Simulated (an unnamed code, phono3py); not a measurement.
# Thermal conductivity of cubic SiC at 800 K and 300 K, extrapolated from values at 400 to 600 K

A designer who needs the thermal conductivity of a hot crystal often has values over a short range of temperature and must go beyond it. Here the crystal is silicon carbide in its cubic zinc-blende form, 3C, not one of the hexagonal forms on which most measurements are made. Its conductivity has been computed at 400, 500 and 600 K. Two simple laws are carried up to 800 K and down to 300 K, where the full calculation was also done but kept out of the fit. The first attempt at one of them contains an error, which is found and corrected further on.

## From phonon scattering to a straight line

In the relaxation-time approximation the conductivity is a sum over phonon modes,

$$\kappa=\tfrac13\sum C v^2\tau ,$$

with $C$ the heat capacity of a mode per volume, $v$ its speed and $\tau$ its lifetime. Three-phonon rates depend on the occupations $n$ of the two partner modes. Decay into two phonons goes as $(n'+\tfrac12)+(n''+\tfrac12)$, and absorption of one phonon to make a higher one as $(n'+\tfrac12)-(n''+\tfrac12)$. At high temperature

$$n+\tfrac12\simeq\frac{k_BT}{\hbar\omega}+\frac{\hbar\omega}{12\,k_BT}.$$

The first term makes every rate proportional to $T$. Since $C$ is then constant, $\kappa\propto1/T$, and the resistivity $W=1/\kappa$ is proportional to $T$.

The second term raises the decay rate. It lowers the absorption rate, because $\omega''>\omega'$: the high-frequency partners are freezing out. The fall of $C$ on cooling raises $W$. All these corrections to $W$ go as $1/T$, while isotopes add a rate independent of $T$. Treating the modes as one typical mode,

$$W\simeq\alpha T+\beta+\frac{\delta}{T},\qquad \beta>0 .$$

Over a limited range this is replaced by its tangent, $W=a+bT$. At a temperature $T_0$ the tangent has the intercept $a=\beta+2\delta/T_0$. A negative $a$ therefore means that $\delta$ is negative and the freezing-out wins. The curve must then also bend downwards, since its second derivative is $2\delta/T^3$.

## The fitted line

The conductivities come from third-order force constants in the local-density approximation, with three-phonon and isotope scattering at fixed volume. The starting structure was taken from the Crystallography Open Database.

| quantity | symbol | value | unit | origin |
| --- | --- | --- | --- | --- |
| upper withheld temperature | $T^*$ | 800 | K | setting of the series |
| lower withheld temperature | $T_l$ | 300 | K | setting of the series |
| conductivity at 400 K | $\kappa_1$ | 337.6 | W/(m K) | computed [1] |
| conductivity at 600 K | $\kappa_3$ | 203.4 | W/(m K) | computed [1] |

[1] Computed: phono3py 4.10.0, DFT LDA, scalar-relativistic, plane waves, PAW; phono3py on the unnamed code's force constants.

With $W$ in $10^{-3}$ m K/W, so that $W=1000/\kappa$, the least-squares sums are these.

Fitted rows, W = 1000/κ; u = T less its mean, w = W less its mean; the sums of the last two columns are S_xx and S_xy (computed: phono3py 4.10.0, DFT LDA, scalar-relativistic, plane waves, PAW; phono3py on the unnamed code's force constants):

| κ (W/(m K)) | T (K) | W (10⁻³ m K/W) | u | w | u² | u·w |
| --- | --- | --- | --- | --- | --- | --- |
| 337.6 | 400 | 2.962 | −100.0 | −0.9810 | 10000 | 98.10 |
| 253.1 | 500 | 3.951 | 0.0 | 0.0080 | 0 | 0.00 |
| 203.4 | 600 | 4.916 | 100.0 | 0.9730 | 10000 | 97.30 |
| sum | 1500 | 11.829 |  |  | 20000 | 195.40 |
| mean | 500.0 | 3.9430 |  |  |  |  |

The slope and intercept follow:

$$b=\frac{S_{xy}}{S_{xx}}=\frac{195.40}{20000}=0.009770\times10^{-3}\ \text{m K/W per K},$$

$$a=\bar W-b\bar T=3.9430-0.009770\times500.0=-0.9420\times10^{-3}\ \text{m K/W}.$$

Residuals of the line, W less (intercept + slope × T) (arithmetic):

| T | W | line | residual |
| --- | --- | --- | --- |
| 400 | 2.962 | 2.9660 | −0.0040 |
| 500 | 3.951 | 3.9430 | 0.0080 |
| 600 | 4.916 | 4.9200 | −0.0040 |

The root of the summed squared residuals over $n-2=1$ is $s=0.0098\times10^{-3}$ m K/W. This is not random scatter. The middle row lies above the line and the outer rows below it, by more than the rounding of $\kappa$ can explain, which is the downward bend expected for negative $\delta$.

At the middle temperature the intercept is a sizeable share of the resistivity:

$$\frac{a}{W}=\frac{-0.9420}{-0.9420+0.009770\times500}=-0.24 .$$

The isotope part can be isolated by comparison with an isotopically pure crystal.

Resistivity added by isotopes: 1000/κ with natural isotopes less that of the isotopically pure crystal (computed: phono3py 4.10.0, DFT LDA, scalar-relativistic, plane waves, PAW; phono3py on the unnamed code's force constants):

| T (K) | κ pure (W/(m K)) | ΔW (10⁻³ m K/W) |
| --- | --- | --- |
| 400 | 369.4 | 0.25 |
| 500 | 270.7 | 0.26 |
| 600 | 214.6 | 0.26 |

It is nearly constant, as assumed, and positive. Without it the intercept would be about $-1.2$ in the same unit, so isotopes cancel roughly a fifth of the effect of the freezing-out.

The line predicts

$$\kappa^*_W=\frac{1000}{-0.9420+0.009770\times800.0}=145.5\ \text{W/(m K)},$$

$$\kappa_{l,W}=\frac{1000}{-0.9420+0.009770\times300.0}=502.8\ \text{W/(m K)}.$$

## The power law, first attempt

The classical limit gives $\kappa\propto1/T$. The exponent is then one, and a single row fixes the law. From the first row,

$$\kappa^*_{\rm pow}=337.6\times\frac{400}{800.0}=168.8\ \text{W/(m K)}.$$

This is about 23 W/(m K) above the line's value, too much for two descriptions of the same smooth data. If $\kappa\propto1/T$ held, $\kappa T$ would be constant down the table, and so would its inverse $W/T$. The three rows give

$$\frac{2.962}{400}\approx0.0074,\quad \frac{3.951}{500}\approx0.0079,\quad \frac{4.916}{600}\approx0.0082 ,$$

in $10^{-3}$ m/W. The ratio rises by about a tenth, so $\kappa T$ falls by about as much.

The fault is the use of the classical limit at 400 K. SiC is stiff and made of light atoms, and its Debye temperature lies well above the fitted range. At 400 K many scattering partners are still partly frozen out, and $\kappa$ falls faster than $1/T$ as they thaw.

## The power law, mended

The exponent has to come from the data. Through the first and last rows,

$$m=\frac{\ln(337.6/203.4)}{\ln(600/400)}=\frac{0.5067}{\ln 1.5}=1.25 .$$

The line gives a check. Its local exponent is $bT/W=1-a/W$, which at 500 K is $1+0.24$, close to the value just found. Starting from the nearest fitted row in each direction,

$$\kappa^*_{\rm pow}=203.4\times\left(\frac{800.0}{600}\right)^{-1.25}=142.0\ \text{W/(m K)},$$

$$\kappa_{l,\rm pow}=337.6\times\left(\frac{300.0}{400}\right)^{-1.25}=483.7\ \text{W/(m K)}.$$

The value at 800 K replaces the 168.8 W/(m K) of the first attempt. The value at 300 K is also the prefactor $\kappa_{300}$ of the engineer's form $\kappa=\kappa_{300}(T/300\ \text{K})^{-m}$.

| step | symbol | value | unit |
| --- | --- | --- | --- |
| slope of the resistivity | $b$ | 0.009770 | 10⁻³ m K/W per K |
| intercept | $a$ | −0.9420 | 10⁻³ m K/W |
| scatter about the line | $s$ | 0.0098 | 10⁻³ m K/W |
| predicted κ at 800 K, linear resistivity | $\kappa^*_{W}$ | 145.5 | W/(m K) |
| exponent of the power law through the first and last fitted rows | $m$ | 1.25 | – |
| predicted κ at 800 K, power law | $\kappa^*_{\rm pow}$ | 142.0 | W/(m K) |
| predicted κ at 300 K, linear resistivity | $\kappa_{l,W}$ | 502.8 | W/(m K) |
| predicted κ at 300 K, power law | $\kappa_{l,\rm pow}$ | 483.7 | W/(m K) |
| intercept as a share of the resistivity at the middle fitted temperature | $a/W$ | −0.24 | – |

## Against the full calculation

The reference is the same kind of calculation carried out at the withheld temperatures. It tests the extrapolation, not the conductivity of a real crystal.

| quantity | model | reference value | unit | model less reference |
| --- | --- | --- | --- | --- |
| κ at 800 K, linear resistivity | 145.5 | 147.2 (a) | W/(m K) | −1.7 (−1.2 %) |
| κ at 800 K, power law | 142.0 | 147.2 (a) | W/(m K) | −5.2 (−3.5 %) |
| κ at 300 K, linear resistivity | 502.8 | 511.3 (a) | W/(m K) | −8.5 (−1.7 %) |
| κ at 300 K, power law | 483.7 | 511.3 (a) | W/(m K) | −28 (−5.4 %) |

(a) Full calculation of the withheld temperature, by phono3py 4.10.0, DFT LDA, scalar-relativistic, plane waves, PAW; phono3py on the unnamed code's force constants.

All four estimates are low, and the line is closer at both ends. Its miss is the bend already visible in the residuals. Successive differences of $W$ are 0.989 and 0.965, a drop of 0.024 per step of 100 K. A parabola through the three rows therefore lies below the line by about $0.012\times3^2-0.008\approx0.1$ at 800 K and $0.012\times2^2-0.008=0.04$ at 300 K. These are about 1.5 % and 2 % of $W$, which accounts for the sign and size of both misses.

The power law errs more because it freezes the exponent. By $1-a/W$ the exponent is roughly 1.1 at 800 K and 1.5 at 300 K. A fixed 1.25 falls too steeply on heating and rises too slowly on cooling, so it comes out low both ways.

## Where the laws stop

Further members of the series, neither fitted nor withheld (colder than the range of the laws) (computed: phono3py 4.10.0, DFT LDA, scalar-relativistic, plane waves, PAW; phono3py on the unnamed code's force constants):

| T (K) | κ (W/(m K)) |
| --- | --- |
| 100 | 3465 |
| 150 | 1697 |
| 200 | 1006 |

At 200 K the line still gives $W\approx1.0$, in keeping with the table. At 150 K it gives about 0.52 where the calculation has about 0.59, and near 96 K it reaches zero resistivity, which is impossible. The power law fails in the other direction: from 400 to 100 K it raises $\kappa$ by a factor of about 5.7, the calculation by about 10.

For a real crystal the relaxation-time approximation makes $\kappa$ too low, because it counts normal processes as resistive. Four-phonon scattering and thermal expansion, both left out, steepen the fall at high temperature. Boundaries and charge carriers are absent too.

**Rule of thumb.** To extend a short series of lattice conductivities, draw $1/\kappa$ as a straight line in $T$, not $\ln\kappa$ as a straight line in $\ln T$. In this example that holds to within 2 % for 200 K upwards and 100 K downwards from the fitted range. It should not be carried into the cold region where umklapp scattering freezes out, nor to temperatures where a scattering process absent from the fitted values becomes important.

Wall times in the study that this comes from, which may hold more runs than are used here (LDA, SiC), all on 16 threads of Arm Neoverse V2, shared host:

| program | run | atoms | k-mesh | cutoff | q-mesh | supercell | third-order supercell | dense mesh | runs | wall time |
| --- | --- | --- | --- | --- | --- | --- | --- | --- | --- | --- |
| unnamed code | cell relaxation | 2 | 10×10×10 | 420 eV | – | – | – | – | 1 | 1.5 s |
| unnamed code | cell relaxation | 2 | 12×12×12 | 420 eV | – | – | – | – | 1 | 0.63 s |
| unnamed code | finite-displacement phonons and thermal conductivity | 2 in the unit cell | 12×12×12 | 420 eV | 6×6×6 | – | 3×3×3 | 25×25×25 | 1 | 27 min |
| phono3py | three-phonon scattering from given force constants | 2 in the unit cell | – | – | – | 6×6×6 | 3×3×3 | 25×25×25 | 2 | 59 to 66 s each |
